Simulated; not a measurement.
# How the smearing shapes the phonons of ZnNi (Pm-3m), part 2 of 2

Does ZnNi (Pm-3m) have a Kohn anomaly or a soft branch that a wide smearing hides? The first relaxation steps of the session are not shown, so no cell shown is the starting entry, unless a step says so.

DFT PBEsol, scalar-relativistic, plane waves, PAW.

So far. Step 2 (Relaxing cell and atoms): The largest force is now zero by symmetry and the largest stress component 0.037 GPa, small enough for phonons. Step 4 (Phonons along a line: Fermi–Dirac smearing of 0.25 eV): Against step 3 (now smearing width 0.25 eV), the free energy moves by -43.4 meV an atom. The relaxed cell has a = 2.841 Å (conventional setting).

## Step 5: Wavevectors along a line: Fermi–Dirac smearing of 0.04 eV

The smearing blurs the Fermi surface that screens the phonons; a Fermi–Dirac width is an electronic temperature.

input.yaml reads:

```yaml
crystal:
  lattice:
    - [2.8414137075, 0.0, 0.0]
    - [0.0, 2.8414137075, 0.0]
    - [0.0, 0.0, 2.8414137075]
  atoms:
    - { symbol: Zn, position: [0.5, 0.5, 0.5] }
    - { symbol: Ni, position: [0.0, 0.0, 0.0] }
kpoints:
  mp_grid: { grid: [20, 20, 20] }
hamiltonian:
  xc: pbesol
scf:
  occupations: { method: fermi_dirac, width: 0.04 }
output:
  eigenvalues: true
phonons:
  method: dfpt
  qpoints: [[0, 0, 0], [0.0, 0.25, 0.0], [0.0, 0.5, 0.0]]
```

Narrower smearing comes nearer the zero-temperature value but asks more of the mesh.

Run with:

```bash
dft run input.yaml --threads 4 --pin off --max-ram 8192MiB --backend cpu --events-out ev --progress --plain --runs-dir out
```

Numbers of over 12 decimals in the logs are rounded to 6 here.

Output:

```text
[...]
Crystal: 2 atoms, lattice volume = 22.941 Å³
Basis set: ecut = 420 eV, 461 PW (Γ), exchange–correlation on 40×40×40 points (8 copies of the dense FFT grid, shifted against one another)
Bands: 19, of which v1, the nominal top of the filled ones, is band 15 counted from 1 (14 counted from 0)
Symmetry: 48 space group operations
k-points: 286 of 8000
[...]
SCF iter   1: F=—  HF=-9086.412225 eV  |F-HF|=—  |Δ(HF+E_count)|=         —  Δρ=2.65e-2  dr2=1.01e-1  ethr=1.77e-3  ⟨swp⟩=5.4  Hψ=23965  notcnv=0
[...]
SCF iter   9: F=-9086.398943 eV  HF=-9086.398943 eV  |F-HF|=3.64e-12  |Δ(HF+E_count)|=  3.64e-12  Δρ=8.49e-9  dr2=6.53e-15  ethr=1.00e-12  ⟨swp⟩=5.5  Hψ=24064  notcnv=0
SCF 1 converged in 9 iterations: F = -9086.398943 eV  dr2 = 6.53e-15
[...]
SCF converged after 9 iterations
Free energy (F): -9086.398943 eV
[...]
Internal energy: -9086.391994 eV  (E = F + TS)
E sigma→0 (E₀):  -9086.395469 eV
Entropy (-TS):   -0.006950 eV (-3.475 meV/atom)
Fermi energy:    15.881233 eV
[...]
--- Band table (eV; the first three rows and the last of 286) ---
  k-point 0: bands = [... 11 lower, 13.5903, 14.9223, 14.9223, 14.9223, 23.2224, 23.2224, 23.2224, 28.8202]
  k-point 1: bands = [... 11 lower, 13.5937, 14.8970, 14.8970, 14.9199, 22.7793, 23.3059, 23.3059, 28.8389]
  k-point 2: bands = [... 11 lower, 13.6008, 14.8254, 14.8254, 14.9130, 21.7449, 23.5519, 23.5519, 28.8955]
  k-point 285: bands = [... 11 lower, 12.4422, 15.2723, 15.2723, 20.9457, 21.3777, 21.3777, 21.3777, 22.0028]
[...]
ASR residual: 3.875e-4 → 0.000e0 eV/Å²; symmetrization residual: 8.481e-7 eV/Å²
  ASR residual per site (eV/Å²): 1.49e-5 3.87e-4
  Γ frequencies (cm⁻¹): 0.00 0.00 0.00 251.78 251.78 251.78
[...]
--- Phonons (arbitrary-q DFPT): 3 explicit q-points ---
[...]
```

Run time: 2.2 min. Hardware: 4 threads of Arm Neoverse V2, shared host; peak memory 3.1 GiB.

Each wavevector solved by linear response. Frequency against |q| along the line:

```csv
|q| along the line (Å⁻¹),mode 1 = mode 2 (cm⁻¹),mode 3 (cm⁻¹),mode 4 (cm⁻¹),mode 5 (cm⁻¹),mode 6 (cm⁻¹)
0.000,0,0,252,252,252
0.553,104,124,234,234,242
1.106,179,190,190,202,215
```

Against step 3 (now smearing width 0.04 eV), the free energy moves by +8.0 meV an atom.

## Step 6: Wavevectors along a line: Methfessel–Paxton smearing of 0.2 eV

The smearing blurs the Fermi surface that screens the phonons; a Methfessel–Paxton width blurs it less than a thermal one.

input.yaml: that of step 5 with these lines changed.

```diff
@@ -13,3 +13,3 @@
 scf:
-  occupations: { method: fermi_dirac, width: 0.04 }
+  occupations: { method: methfessel_paxton, width: 0.2 }
 output:
```

Output:

```text
[...]
Crystal: 2 atoms, lattice volume = 22.941 Å³
Basis set: ecut = 420 eV, 461 PW (Γ), exchange–correlation on 40×40×40 points (8 copies of the dense FFT grid, shifted against one another)
Bands: 19, of which v1, the nominal top of the filled ones, is band 15 counted from 1 (14 counted from 0)
Symmetry: 48 space group operations
k-points: 286 of 8000
[...]
SCF iter   1: F=—  HF=-9086.409909 eV  |F-HF|=—  |Δ(HF+E_count)|=         —  Δρ=2.66e-2  dr2=1.02e-1  ethr=1.77e-3  ⟨swp⟩=4.8  Hψ=23341  notcnv=0
[...]
SCF iter   9: F=-9086.396450 eV  HF=-9086.396450 eV  |F-HF|=0.00e0  |Δ(HF+E_count)|=    0.00e0  S|Δr|=    0.00e0  Δρ=1.33e-8  dr2=1.43e-14  ethr=1.00e-12  ⟨swp⟩=5.0  Hψ=22405  notcnv=0
SCF 1 converged in 9 iterations: F = -9086.396450 eV  dr2 = 1.43e-14
[...]
SCF converged after 9 iterations
Stability not checked: this state was not tested for a lower state beside it, because cold or Methfessel-Paxton smearing, or corrected tetrahedra, fill the levels in a way that the test cannot read (fill_not_monotonic; see scf.lower_state_search)
Free energy (F): -9086.396450 eV
[...]
Internal energy: -9086.393068 eV  (E = F + TS)
E sigma→0 (E₀):  -9086.395605 eV
Entropy (-TS):   -0.003382 eV (-1.691 meV/atom)
Fermi energy:    15.884559 eV
[...]
--- Band table (eV; the first three rows and the last of 286) ---
  k-point 0: bands = [... 11 lower, 13.5895, 14.9217, 14.9217, 14.9217, 23.2224, 23.2224, 23.2224, 28.8200]
  k-point 1: bands = [... 11 lower, 13.5929, 14.8964, 14.8964, 14.9193, 22.7793, 23.3059, 23.3059, 28.8387]
  k-point 2: bands = [... 11 lower, 13.6000, 14.8248, 14.8248, 14.9124, 21.7449, 23.5519, 23.5519, 28.8954]
  k-point 285: bands = [... 11 lower, 12.4418, 15.2712, 15.2712, 20.9460, 21.3777, 21.3777, 21.3777, 22.0026]
[...]
ASR residual: 3.458e-5 → 0.000e0 eV/Å²; symmetrization residual: 1.490e-6 eV/Å²
  ASR residual per site (eV/Å²): 1.79e-5 3.46e-5
  Γ frequencies (cm⁻¹): 0.00 0.00 0.00 251.72 251.72 251.72
[...]
--- Phonons (arbitrary-q DFPT): 3 explicit q-points ---
[...]
```

The job ended after 2.2 min (4 threads; peak memory 3.1 GiB; 8.4 min of CPU time).

Each wavevector solved by linear response. Frequency against |q| along the line:

```csv
|q| along the line (Å⁻¹),mode 1 = mode 2 (cm⁻¹),mode 3 (cm⁻¹),mode 4 (cm⁻¹),mode 5 (cm⁻¹),mode 6 (cm⁻¹)
0.000,0,0,252,252,252
0.553,104,124,234,234,242
1.106,179,190,190,202,216
```

Against step 3 (now occupations Methfessel-Paxton and smearing width 0.2 eV), the free energy moves by +9.3 meV an atom.

## Step 7: The lowest branch at each setting

Table of lowest frequency by |q| along the line:

```csv
|q| along the line (Å⁻¹),"fermi dirac 0.1 eV, k 20x20x20 (cm⁻¹)","fermi dirac 0.25 eV, k 20x20x20 (cm⁻¹)","fermi dirac 0.04 eV, k 20x20x20 (cm⁻¹)","methfessel paxton 0.2 eV, k 20x20x20 (cm⁻¹)"
0.000,0,0,0,0
0.553,104,104,104,104
1.106,179,179,179,179
```

## Step 8: What came out

```yaml
phonon_run_of_the_rows_without_a_label_of_their_own: PBEsol, k 20×20×20
lowest_branch_at_the_last_solved_point_fermi_dirac_0p1_ev: 179 cm⁻¹ at |q| = 1.11 Å⁻¹
lowest_branch_at_the_last_solved_point_fermi_dirac_0p25_ev: 179 cm⁻¹ at |q| = 1.11 Å⁻¹
lowest_branch_at_the_last_solved_point_fermi_dirac_0p04_ev: 179 cm⁻¹ at |q| = 1.11 Å⁻¹
lowest_branch_at_the_last_solved_point_methfessel_paxton_0p2_ev: 179 cm⁻¹ at |q| = 1.11 Å⁻¹
```

In words: No branch softens by more than 4 % of the top frequency as the smearing narrows, so no anomaly that hangs on the smearing shows at these points. The line holds 3 wavevectors, so a narrow dip between them would be missed. Between Fermi–Dirac 0.25 eV and Fermi–Dirac 0.04 eV the largest change, with modes counted by rank of frequency, is in mode 5 at |q| = 1.11 Å⁻¹, from 201 to 202 cm⁻¹; the branches hardly feel the smearing. Where branches cross, a count by rank can hide a softening. At the narrowest width the k mesh may not resolve the Fermi surface, so part of the change can be mesh noise.

[Logs are printed without paths, hosts, clocks, repeated set-up lines and the standing remarks that a program may print on its own settings, such as how far it seeks lower states.]

[Hosts, paths, dates, database ids (printed as entryN), source tags and the programs' standing remarks are cut or masked in the printed files.]
